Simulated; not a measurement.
# SrMn2As2: parallel and opposed starts

Does SrMn2As2 prefer parallel or opposed moments?

Calculated with an electronic-structure code; LDA; plane-wave spin-polarised DFT, collinear, default PAW files, self-consistent single point.

Experimental background.

“Antiferromagnetism in trigonal SrMn2As2 and CaMn2As2 single crystals” (2016, arxiv:1605.02052) quotes from earlier work for SrMn2As2, trigonal CaAl2Si2-type (companion study): moment (ordered moment per Mn, collinear AFM in ab plane) 3.6 μB [quoted from a companion neutron diffraction study].

**1. The starting structure**

It takes space group P-3m1 (No. 164, trigonal). Conventional cell: a = 4.076 Å, b = 4.076 Å, c = 7.351 Å, α = 90.00°, β = 90.00°, γ = 120.00°. Sr has 6 As at 3.14 Å nearest. Mn has 4 As at 2.43 to 2.48 Å nearest. Nearest to As lie 4 Mn at 2.43 to 2.48 Å and 3 Sr at 3.14 Å. Farther neighbours are not listed.

**2. Run 1 (ferro ++)**

The first start has every moment pointing the same way.

Input file input.yaml:

```yaml
crystal:
  lattice:
    - [4.0763099881, 0.0, 0.0]
    - [-2.0381549941, 3.5301880034, 0.0]
    - [0.0, 0.0, 7.351467]
  atoms:
    - { symbol: Sr, position: [0.0, 0.0, 0.0] }
    - { symbol: Mn, position: [0.66666667, 0.33333333, 0.387683], spin: 3.5 }
    - { symbol: Mn, position: [0.33333333, 0.66666667, 0.612317], spin: 3.5 }
    - { symbol: As, position: [0.66666667, 0.33333333, 0.717957] }
    - { symbol: As, position: [0.33333333, 0.66666667, 0.282043] }
magnetization:
  spin_polarized: true
kpoints:
  mp_grid: { grid: [12, 12, 6] }
hamiltonian:
  xc: lda
scf:
  occupations: { method: fermi_dirac, width: 0.15 }
  lower_state_search: "off"
checkpoint:
  write: ground.run
  compress: false
  write_wavefunctions: false
  write_every: 100000
output:
  write_density: true
  write_potential: true
  elf: true
  volumetric_format: npy
```

Command:

```sh
dft run input.yaml --threads 4 --pin off --max-ram 8192MiB --backend cpu --events-out ev --progress --plain --runs-dir out
```

Numbers of over 12 decimals in the logs are rounded to 6 here.

What it wrote:

```text
band count auto-derived: 48 (N_el = 70.0; filled up to band 35; 47 by the electrons, moments and atoms)
Engine: dft, aarch64-unknown-linux-gnu
Pseudopotentials: kind: paw
Pseudopotential: Sr, paw, valence charge 10, recommended cutoff 420 eV (normal), Sr.paw
Pseudopotential: Mn, paw, valence charge 15, recommended cutoff 420 eV (normal), Mn.paw
Pseudopotential: As, paw, valence charge 15, recommended cutoff 420 eV (normal), As.paw
Functional definition: SPW92
  exchange = slater_x
  correlation = pw_c
Crystal: 5 atoms, lattice volume = 105.789 Å³
Basis set: ecut = 420 eV, 2053 PW (Γ)
Bands: 48, of which v1, the nominal top of the filled ones, is band 35 counted from 1 (34 counted from 0)
Symmetry: 12 space group operations
Space group: P-3m1 (ITA 164), of the structure as read, at distance tolerance 4.7e-5 Å
Magnetic group: BNS 164.85 (UNI 1315), of the structure as read, at distance tolerance 4.7e-5 Å
k-points: 100 of 864
Non-local potential: Sr, projectors of the file, l = 0: 3, l = 1: 2, l = 2: 2
Non-local potential: Mn, projectors of the file, l = 0: 3, l = 1: 2, l = 2: 3, l = 3: 1
Non-local potential: As, projectors of the file, l = 0: 2, l = 1: 2, l = 2: 3, l = 3: 1
PAW form: soft (Blöchl's): semilocal exchange-correlation on the pseudo side does not see the compensation charge
PAW frozen core: Sr, regenerated for the run's functional, and the local potential with it (the file was generated under x = pbe(κ = 0.804, μ = 0.219515), c = pbe(β = 0.066725))
PAW frozen core: Mn, regenerated for the run's functional, and the local potential with it (the file was generated under x = pbe(κ = 0.804, μ = 0.219515), c = pbe(β = 0.066725))
PAW frozen core: As, regenerated for the run's functional, and the local potential with it (the file was generated under x = pbe(κ = 0.804, μ = 0.219515), c = pbe(β = 0.066725))
PAW one-centre angular grid: Sr, 110 points (default); XC on 64 Gauss nodes
PAW one-centre angular grid: Mn, 590 points (default); XC on 64 Gauss nodes
PAW one-centre angular grid: As, 590 points (default); XC on 64 Gauss nodes
Initial density: superposition of atomic densities (chi_scale 0.1, normalization cell, long waves kept (reshape's long-wave potential 0.12 eV rms))
Starting moments: Σ|m| = 7 μB on 2 of 5 sites
Initial wavefunctions: pseudopotential atomic-orbital guess
Functional: x = slater, c = lda
SCF iter   1: F=—  HF=-20677.746303 eV  |F-HF|=—  |Δ(HF+E_count)|=         —  Δρ=5.84e-2 (↑3.15e-2 ↓5.84e-2)  dr2=9.35e0  dr2_m=3.42e-1  M=5.545 μB ∫|m|=6.183 μB  β_m=0.30  ethr=3.10e-3  ⟨swp⟩=7.6  Hψ=42548  notcnv=0  defer=7
preconditioner: auto → Kerker (q_TF=auto, 2.547 Å⁻¹)  [metal: Δε(μ)=0.004 eV  Ē_g=9.792 eV  σ=0.150 eV  W_gap=0.01  n_scr=34 (ndim 8)  ℏωp=20.4 eV  f_vac=0.000  D(μ)=4.94/eV (n_scr^D=36)]
spin=Collinear: Kerker preconditioning applied to the charge; magnetization (m = ρ↑ − ρ↓) channel mixes plain (no charge-response kernel on spin).
SCF iter   2: F=—  HF=-20676.657299 eV  |F-HF|=—  |Δ(HF+E_count)|=    1.09e0  Δρ=2.74e-2 (↑2.74e-2 ↓1.59e-2)  dr2=3.02e0  dr2_m=1.95e-1  M=6.058 μB ∫|m|=6.562 μB  β_m=0.30  ethr=3.10e-3  ⟨swp⟩=2.9  Hψ=18528  notcnv=0  defer=230
Mixer restart at iter 2: flushing history
spin-set hold released at iteration 2 (the charge has settled, or the pull on large starting moments outlasts its swing): the magnetisation degrees of freedom join the quasi-Newton model from the next iteration; the mixer history was flushed
SCF iter   3: F=—  HF=-20676.388788 eV  |F-HF|=—  |Δ(HF+E_count)|=   2.69e-1  Δρ=1.75e-2 (↑1.46e-2 ↓1.75e-2)  dr2=1.36e0  dr2_m=1.25e-1  M=5.923 μB ∫|m|=6.443 μB  β_m=0.49  ethr=3.10e-3  ⟨swp⟩=2.2  Hψ=12352  notcnv=0  defer=186
SCF iter   4: F=—  HF=-20676.191743 eV  |F-HF|=—  |Δ(HF+E_count)|=   1.97e-1  Δρ=2.12e-2 (↑2.12e-2 ↓7.43e-3)  dr2=1.31e0  dr2_m=6.94e-2  M=5.841 μB ∫|m|=6.317 μB  β_m=0.41  ethr=1.94e-3  ⟨swp⟩=2.7  Hψ=13637  notcnv=0  defer=183
SCF iter   5: F=—  HF=-20676.030663 eV  |F-HF|=—  |Δ(HF+E_count)|=   1.61e-1  Δρ=5.30e-3 (↑5.30e-3 ↓2.98e-3)  dr2=7.26e-2  dr2_m=9.80e-3  M=5.624 μB ∫|m|=6.120 μB  β_m=0.72  ethr=1.87e-3  ⟨swp⟩=3.0  Hψ=13649  notcnv=0  defer=183
SCF iter   6: F=—  HF=-20676.022661 eV  |F-HF|=—  |Δ(HF+E_count)|=   8.00e-3  Δρ=2.06e-3 (↑1.47e-3 ↓2.06e-3)  dr2=8.13e-3  dr2_m=1.93e-3  M=5.493 μB ∫|m|=5.983 μB  β_m=0.75  ethr=1.04e-4  ⟨swp⟩=1.7  Hψ=10827  notcnv=0  defer=181
SCF iter   7: F=—  HF=-20676.022782 eV  |F-HF|=—  |Δ(HF+E_count)|=   1.20e-4  Δρ=1.98e-3 (↑8.95e-4 ↓1.98e-3)  dr2=1.33e-2  dr2_m=3.63e-4  M=5.440 μB ∫|m|=5.928 μB  β_m=0.87  ethr=1.16e-5  ⟨swp⟩=2.0  Hψ=13895  notcnv=0  defer=181
SCF iter   8: F=—  HF=-20676.021863 eV  |F-HF|=—  |Δ(HF+E_count)|=   9.19e-4  Δρ=2.18e-4 (↑2.18e-4 ↓2.16e-4)  dr2=4.04e-4  dr2_m=7.47e-6  M=5.422 μB ∫|m|=5.904 μB  β_m=0.80  ethr=1.16e-5  ⟨swp⟩=2.2  Hψ=13736  notcnv=0  defer=181
SCF iter   9: F=—  HF=-20676.021647 eV  |F-HF|=—  |Δ(HF+E_count)|=   2.16e-4  Δρ=2.52e-4 (↑2.52e-4 ↓9.64e-5)  dr2=9.05e-5  dr2_m=1.41e-5  M=5.420 μB ∫|m|=5.903 μB  β_m=0.90  ethr=5.77e-7  ⟨swp⟩=2.0  Hψ=14560  notcnv=0  defer=181
SCF iter  10: F=—  HF=-20676.021643 eV  |F-HF|=—  |Δ(HF+E_count)|=   4.90e-6  Δρ=1.37e-4 (↑1.22e-4 ↓1.37e-4)  dr2=9.24e-5  dr2_m=1.54e-7  M=5.416 μB ∫|m|=5.898 μB  β_m=0.95  ethr=1.29e-7  ⟨swp⟩=2.1  Hψ=14434  notcnv=0  defer=181
SCF iter  11: F=—  HF=-20676.021635 eV  |F-HF|=—  |Δ(HF+E_count)|=   7.54e-6  Δρ=2.91e-5 (↑2.44e-5 ↓2.91e-5)  dr2=4.39e-6  dr2_m=2.22e-8  M=5.416 μB ∫|m|=5.898 μB  β_m=0.93  ethr=1.29e-7  ⟨swp⟩=1.0  Hψ=9421  notcnv=0  defer=181
SCF iter  12: F=-20676.021634 eV  HF=-20676.021635 eV  |F-HF|=5.20e-8  |Δ(HF+E_count)|=   4.71e-7  Δρ=5.04e-6 (↑4.34e-6 ↓5.04e-6)  dr2=7.25e-8  dr2_m=9.92e-10  M=5.416 μB ∫|m|=5.898 μB  ethr=1.43e-10  ⟨swp⟩=8.2  Hψ=34362  notcnv=0
SCF 1 converged in 12 iterations: F = -20676.021634 eV  dr2 = 7.25e-8
  greatest PAW one-centre occupation: 1.002 electrons in one spin orbital (limit 2), on the Mn atom at site 2 (counted from 0), in its partial waves of l = 1
SCF converged after 12 iterations
Magnetization: 5.4159 μB (37.7079 up, 32.2921 down)
Absolute magnetization: 5.8942 μB (∫|ρ↑−ρ↓|, with the PAW one-centre terms)
Spin contamination: 0.1888 ħ² per cell (⟨S²⟩ above its minimum at these occupations)
Per-site moments (μB) at R_I (Å): [(0.00303649, 1.293822), (2.562116, 1.001549), (2.562116, 1.001549), (-0.076450, 1.001549), (-0.076450, 1.001549)]
Free energy (F): -20676.021634 eV
Harris-Foulkes:  -20676.021635 eV  (|F-HF|=5.20e-8)
Internal energy: -20675.676434 eV  (E = F + TS)
E sigma→0 (E₀):  -20675.849034 eV
Entropy (-TS):   -0.345200 eV (-69.040 meV/atom)
Fermi energy:    10.560562 eV
--- Per-component energies (eV) ---
  E_band       = -1117.299358
  E_kinetic    = 1064.363767
  E_local      = -10043.429739  (includes V_loc(G=0)·N_el)
  E_nonlocal   = -625.019858
  E_hartree    = 4647.366178
  E_xc         = -554.370559
  E_vxc        = -610.430887  (∫ρ·V_xc dr)
  E_paw        = -8595.626852  (= ΣΔE_a)
  E_vpaw       = -197.498167  (= ΣTr[D̂ρ^β])
  E_aug_tail   = -0.000001  (compensation charges beyond the density's cutoff)
  E_ewald      = -6574.171872
  E_core_change = 5.212502  (= ΣΔE_core)
  E_smearing   = -0.345200  (= −TS)
  E_closure    = -0.000000  (closes the sum)
  Σ components = -20676.021634   (vs F -20676.021634, Δ=0.00e0)
--- Band table (eV; the first three rows and the last of 200) ---
  k-point 0 ↑: bands = [... 31 lower, 8.6145, 9.1455, 9.4938, 9.4938, 11.3904, 11.3904, 11.8554, 12.2945, ... 9 higher]
  k-point 1 ↑: bands = [... 31 lower, 8.6293, 9.1415, 9.4815, 9.4815, 11.2592, 11.4318, 11.4318, 12.4799, ... 9 higher]
  k-point 2 ↑: bands = [... 31 lower, 8.6597, 9.1339, 9.4566, 9.4566, 10.7433, 11.5524, 11.5524, 12.1652, ... 9 higher]
  k-point 99 ↓: bands = [... 31 lower, 10.3654, 10.5639, 10.5639, 11.2832, 11.6409, 11.6409, 12.1545, 12.1545, ... 9 higher]
```

Run time: 24 s. Hardware: 4 threads of Arm Neoverse V1, shared host; peak memory 0.91 GiB; 87 s of CPU time.

The column dr2 measures how far the density is from self-consistency, as an energy; F and HF (Harris–Foulkes) agree once it is small.

Site moment by atom:

| atom | site moment (μB) |
| --- | --- |
| Sr1 | 0.00 |
| Mn2 | 2.56 |
| Mn3 | 2.56 |
| As4 | -0.08 |
| As5 | -0.08 |

The run ends ferromagnetic, with moments up to 2.56 μB.

Spin density in the ac plane at fractional y = 0.333, with atoms of Mn and As within 0.2 Å of it.

Ten even steps from '0' (0.0 e/Å³) to '9' (4.7 e/Å³), each cell a mean:
```
00000000000000
00000000000000
00000000000000
00000000000000
00000000000000
00000000000000
00000000000000
00000000000000
00000000000000
00000000000000
00000000000000
00000000000000
00000000111000
00000001475100
00000001597200
00000000243100
00000000011000
00000000000000
00000000000000
00000000000000
00000000000000
00000000000000
00000000000000
00000000000000
```
Columns run along a (4.1 Å), rows up along c (7.4 Å). Atoms in or near the plane, at fractional coordinates: Mn at (0.67, 0.39), As at (0.67, 0.72).

Valence density in the ac plane at fractional y = 0.333, with atoms of Mn and As within 0.2 Å of it. It is the smooth field of the valence electrons, not physical close to the nuclei.

Ten steps, logarithmic in the rise over the least value, from '0' (0 e/Å³) to '9' (29 e/Å³), each cell a mean:
```
00000000000000
00000000000000
00000000111100
00000011222110
00000012455311
00000124788521
10000124899621
10000124787521
00000112454311
00000011222111
00000011111110
00000011222110
00000012565310
00000024788621
00000125898621
11111124787521
11111112454311
11111001111110
00110000000000
00000000000000
00000000000000
00000000000000
00000000000000
00110000000000
```
Columns run along a (4.1 Å), rows up along c (7.4 Å). Atoms in or near the plane, at fractional coordinates: Mn at (0.67, 0.39), As at (0.67, 0.72).

ELF in the ac plane at fractional y = 0.333, with atoms of Mn and As within 0.2 Å of it. It is the smooth field of the valence electrons, not physical close to the nuclei.

Values, 24 rows by 14 columns, each cell a mean:
```
0.10 0.21 0.30 0.25 0.13 0.07 0.08 0.17 0.32 0.38 0.34 0.23 0.09 0.06
0.08 0.11 0.16 0.14 0.08 0.08 0.19 0.39 0.57 0.62 0.59 0.48 0.24 0.10
0.11 0.07 0.07 0.07 0.10 0.20 0.47 0.66 0.73 0.74 0.74 0.70 0.53 0.30
0.27 0.14 0.09 0.11 0.22 0.43 0.66 0.71 0.71 0.71 0.71 0.71 0.68 0.54
0.46 0.27 0.18 0.22 0.41 0.60 0.69 0.68 0.59 0.52 0.57 0.65 0.69 0.66
0.52 0.33 0.23 0.27 0.47 0.64 0.67 0.60 0.33 0.23 0.29 0.50 0.66 0.67
0.50 0.30 0.21 0.25 0.44 0.61 0.65 0.53 0.22 0.22 0.19 0.40 0.64 0.65
0.40 0.23 0.16 0.18 0.35 0.55 0.63 0.57 0.32 0.22 0.28 0.49 0.63 0.61
0.30 0.16 0.12 0.14 0.25 0.46 0.61 0.62 0.55 0.49 0.53 0.60 0.62 0.54
0.23 0.14 0.10 0.12 0.20 0.36 0.54 0.59 0.60 0.60 0.60 0.60 0.56 0.44
0.23 0.15 0.12 0.13 0.21 0.31 0.41 0.43 0.41 0.40 0.40 0.42 0.42 0.36
0.26 0.21 0.18 0.19 0.25 0.28 0.24 0.19 0.20 0.22 0.21 0.19 0.22 0.27
0.27 0.27 0.26 0.27 0.27 0.23 0.17 0.23 0.41 0.49 0.44 0.30 0.17 0.20
0.28 0.36 0.39 0.38 0.31 0.20 0.18 0.40 0.72 0.82 0.76 0.54 0.21 0.16
0.34 0.45 0.49 0.48 0.38 0.22 0.19 0.44 0.78 0.88 0.82 0.60 0.23 0.17
0.46 0.54 0.56 0.55 0.49 0.32 0.19 0.36 0.65 0.76 0.69 0.48 0.21 0.23
0.54 0.59 0.59 0.59 0.56 0.43 0.22 0.22 0.36 0.43 0.38 0.27 0.20 0.34
0.59 0.61 0.61 0.61 0.60 0.52 0.31 0.19 0.14 0.15 0.14 0.16 0.27 0.44
0.56 0.58 0.58 0.58 0.57 0.51 0.38 0.27 0.17 0.15 0.16 0.22 0.35 0.46
0.40 0.40 0.40 0.40 0.40 0.39 0.35 0.30 0.24 0.22 0.24 0.28 0.34 0.38
0.17 0.16 0.15 0.15 0.16 0.18 0.21 0.23 0.24 0.24 0.24 0.24 0.22 0.19
0.08 0.09 0.10 0.10 0.08 0.08 0.10 0.13 0.17 0.19 0.18 0.15 0.11 0.08
0.09 0.16 0.21 0.19 0.11 0.06 0.05 0.07 0.12 0.14 0.12 0.09 0.05 0.05
0.12 0.24 0.33 0.29 0.15 0.07 0.05 0.07 0.13 0.17 0.15 0.10 0.05 0.05
```
Columns run along a (4.1 Å), rows up along c (7.4 Å). Atoms in or near the plane, at fractional coordinates: Mn at (0.67, 0.39), As at (0.67, 0.72).

**3. Run 2 (antiferro +−)**

Opposed moments come next; the k mesh has the same density, so that energies compare.

input.yaml, the sections that differ from step 2:

```yaml
crystal:
  lattice:
    - [4.0763099881, 0.0, 0.0]
    - [-2.0381549941, 3.5301880034, 0.0]
    - [0.0, 0.0, 7.351467]
  atoms:
    - { symbol: Sr, position: [0.0, 0.0, 0.0] }
    - { symbol: Mn, position: [0.66666667, 0.33333333, 0.387683], spin: 3.5 }
    - { symbol: Mn, position: [0.33333333, 0.66666667, 0.612317], spin: -3.5 }
    - { symbol: As, position: [0.66666667, 0.33333333, 0.717957] }
    - { symbol: As, position: [0.33333333, 0.66666667, 0.282043] }
# magnetization, kpoints, hamiltonian, scf, checkpoint: as in step 2
# output: removed
```

What it wrote:

```text
[...]
Crystal: 5 atoms, lattice volume = 105.789 Å³
Basis set: ecut = 420 eV, 2053 PW (Γ)
Bands: 48, of which v1, the nominal top of the filled ones, is band 35 counted from 1 (34 counted from 0)
Symmetry: 6 space group operations
[...]
k-points: 100 of 864 (time reversal used)
[...]
Starting moments: Σ|m| = 7 μB on 2 of 5 sites
Starting magnetic order: antiferromagnet; an inversion exchanges its spin sublattices: spin-degenerate at every k-point
[...]
SCF iter   1: F=—  HF=-20677.989415 eV  |F-HF|=—  |Δ(HF+E_count)|=         —  Δρ=4.16e-2 (↑4.16e-2 ↓4.16e-2)  dr2=8.02e0  dr2_m=1.05e-1  M=0.000 μB ∫|m|=6.527 μB  β_m=0.30  ethr=3.10e-3  ⟨swp⟩=7.6  Hψ=43043  notcnv=0  defer=54
[...]
SCF iter  17: F=-20676.368782 eV  HF=-20676.368782 eV  |F-HF|=1.04e-9  |Δ(HF+E_count)|=   1.19e-8  Δρ=4.96e-7 (↑4.96e-7 ↓3.68e-7)  dr2=1.30e-9  dr2_m=1.10e-11  M=0.000 μB ∫|m|=7.046 μB  ethr=1.43e-10  ⟨swp⟩=2.0  Hψ=17423  notcnv=0
SCF 1 converged in 17 iterations: F = -20676.368782 eV  dr2 = 1.30e-9
[...]
SCF converged after 17 iterations
Magnetization: 0.0000 μB (35.0000 up, 35.0000 down)
Absolute magnetization: 7.0497 μB (∫|ρ↑−ρ↓|, with the PAW one-centre terms)
[...]
Per-site moments (μB) at R_I (Å): [(4.360698934620341e-8, 1.293822), (3.070792, 1.001549), (-3.070789, 1.001549), (0.015151, 1.001549), (-0.015152, 1.001549)]
Free energy (F): -20676.368782 eV
[...]
Internal energy: -20676.160639 eV  (E = F + TS)
E sigma→0 (E₀):  -20676.264710 eV
Entropy (-TS):   -0.208143 eV (-41.629 meV/atom)
Fermi energy:    10.686596 eV
[...]
```

Run time: 39 s. Hardware: 4 threads; peak memory 0.92 GiB.

Site moment by atom:

| atom | site moment (μB) |
| --- | --- |
| Sr1 | 0.00 |
| Mn2 | 3.07 |
| Mn3 | -3.07 |
| As4 | 0.02 |
| As5 | -0.02 |

The run ends antiferromagnetic, with moments up to 3.07 μB, 69.4 meV an atom below the first run in free energy.

**4. Run 3 (antiferro q=(0,1/2,0) +−−+)**

Wavevectors q are in fractions of the reciprocal vectors of the first cell as typed.

The cell is doubled to 10 atoms to hold this order.

input.yaml, the sections that differ from step 3:

```yaml
crystal:
  lattice:
    - [4.0763099881, 0.0, 0.0]
    - [-4.0763099882, 7.0603760068, 0.0]
    - [0.0, 0.0, 7.351467]
  atoms:
    - { symbol: Sr, position: [0.0, 0.0, 0.0] }
    - { symbol: Sr, position: [0.0, 0.5, 0.0] }
    - { symbol: Mn, position: [0.66666667, 0.166666665, 0.387683], spin: 3.5 }
    - { symbol: Mn, position: [0.66666667, 0.666666665, 0.387683], spin: -3.5 }
    - { symbol: Mn, position: [0.33333333, 0.333333335, 0.612317], spin: -3.5 }
    - { symbol: Mn, position: [0.33333333, 0.833333335, 0.612317], spin: 3.5 }
    - { symbol: As, position: [0.66666667, 0.166666665, 0.717957] }
    - { symbol: As, position: [0.66666667, 0.666666665, 0.717957] }
    - { symbol: As, position: [0.33333333, 0.333333335, 0.282043] }
    - { symbol: As, position: [0.33333333, 0.833333335, 0.282043] }
kpoints:
  mp_grid: { grid: [12, 6, 6] }
# magnetization, hamiltonian, scf, checkpoint: as in step 3
```

What it wrote:

```text
[...]
Crystal: 10 atoms, lattice volume = 211.577 Å³
Basis set: ecut = 420 eV, 4131 PW (Γ)
Bands: 95, of which v1, the nominal top of the filled ones, is band 70 counted from 1 (69 counted from 0)
Symmetry: 4 space group operations
[...]
k-points: 134 of 432
[...]
Starting moments: Σ|m| = 14 μB on 4 of 10 sites
[...]
Free energy (F): -41352.423415 eV
[...]
Internal energy: -41351.902076 eV  (E = F + TS)
E sigma→0 (E₀):  -41352.162745 eV
Entropy (-TS):   -0.521339 eV (-52.134 meV/atom)
Fermi energy:    10.571463 eV
[...]
[key lines of the parts left out:]
SCF converged after 14 iterations
Magnetization: 0.0000 μB (70.0000 up, 70.0000 down)
```

Run time: 56 s. Hardware: 4 threads; peak memory 2.8 GiB.

Site moment by atom:

| atom | site moment (μB) |
| --- | --- |
| Sr1 | 0.00 |
| Sr2 | 0.00 |
| Mn3 | 3.03 |
| Mn4 | -3.03 |
| Mn5 | -3.03 |
| Mn6 | 3.03 |
| As7 | 0.00 |
| As8 | 0.00 |
| As9 | 0.00 |
| As10 | 0.00 |

The run ends antiferromagnetic, with moments up to 3.03 μB, 38.0 meV an atom below the first run in free energy.

**5. Start 4: antiferro q=(0,0,1/2) +−+−**

The density is converged from the given moments; the state reached depends on that start.

The cell is doubled to 10 atoms to hold this order.

This run holds the same structure in another cell (b 8.153 → 4.076 Å, c 7.351 → 14.703 Å).

input.yaml, the sections that differ from step 4:

```yaml
crystal:
  lattice:
    - [4.0763099881, 0.0, 0.0]
    - [-2.0381549941, 3.5301880034, 0.0]
    - [0.0, 0.0, 14.702934]
  atoms:
    - { symbol: Sr, position: [0.0, 0.0, 0.0] }
    - { symbol: Sr, position: [0.0, 0.0, 0.5] }
    - { symbol: Mn, position: [0.66666667, 0.33333333, 0.1938415], spin: 3.5 }
    - { symbol: Mn, position: [0.66666667, 0.33333333, 0.6938415], spin: -3.5 }
    - { symbol: Mn, position: [0.33333333, 0.66666667, 0.3061585], spin: 3.5 }
    - { symbol: Mn, position: [0.33333333, 0.66666667, 0.8061585], spin: -3.5 }
    - { symbol: As, position: [0.66666667, 0.33333333, 0.3589785] }
    - { symbol: As, position: [0.66666667, 0.33333333, 0.8589785] }
    - { symbol: As, position: [0.33333333, 0.66666667, 0.1410215] }
    - { symbol: As, position: [0.33333333, 0.66666667, 0.6410215] }
kpoints:
  mp_grid: { grid: [12, 12, 3] }
# magnetization, hamiltonian, scf, checkpoint: as in step 4
```

What it wrote:

```text
[...]
Crystal: 10 atoms, lattice volume = 211.577 Å³
Basis set: ecut = 420 eV, 4129 PW (Γ)
Bands: 95, of which v1, the nominal top of the filled ones, is band 70 counted from 1 (69 counted from 0)
Symmetry: 12 space group operations
[...]
k-points: 50 of 432
[...]
Starting moments: Σ|m| = 14 μB on 4 of 10 sites
[...]
Free energy (F): -41352.099830 eV
[...]
Internal energy: -41351.448400 eV  (E = F + TS)
E sigma→0 (E₀):  -41351.774115 eV
Entropy (-TS):   -0.651430 eV (-65.143 meV/atom)
Fermi energy:    10.557190 eV
[...]
[key lines of the parts left out:]
SCF converged after 13 iterations
Magnetization: 0.0000 μB (70.0000 up, 70.0000 down)
```

Elapsed: 21 s, on 4 threads; peak memory 1.5 GiB; 75 s of CPU time.

The run ends antiferromagnetic, with moments up to 2.59 μB, 5.66 meV an atom below the first run in free energy.

[end of part 1 of 2]

[Logs and program files are shortened in this print: banners, set-up blocks, solver, clock and traceback lines can be left out without a mark of their own.]

[Logs are printed without paths, hosts, clocks, repeated set-up lines and the standing remarks that a program may print on its own settings, such as how far it seeks lower states.]

[Hosts, paths, dates, database ids (printed as entryN), source tags and the programs' standing remarks are cut or masked in the printed files.]

[Where a cell is said to come from a database of computed structures, the database is the Materials Project.]
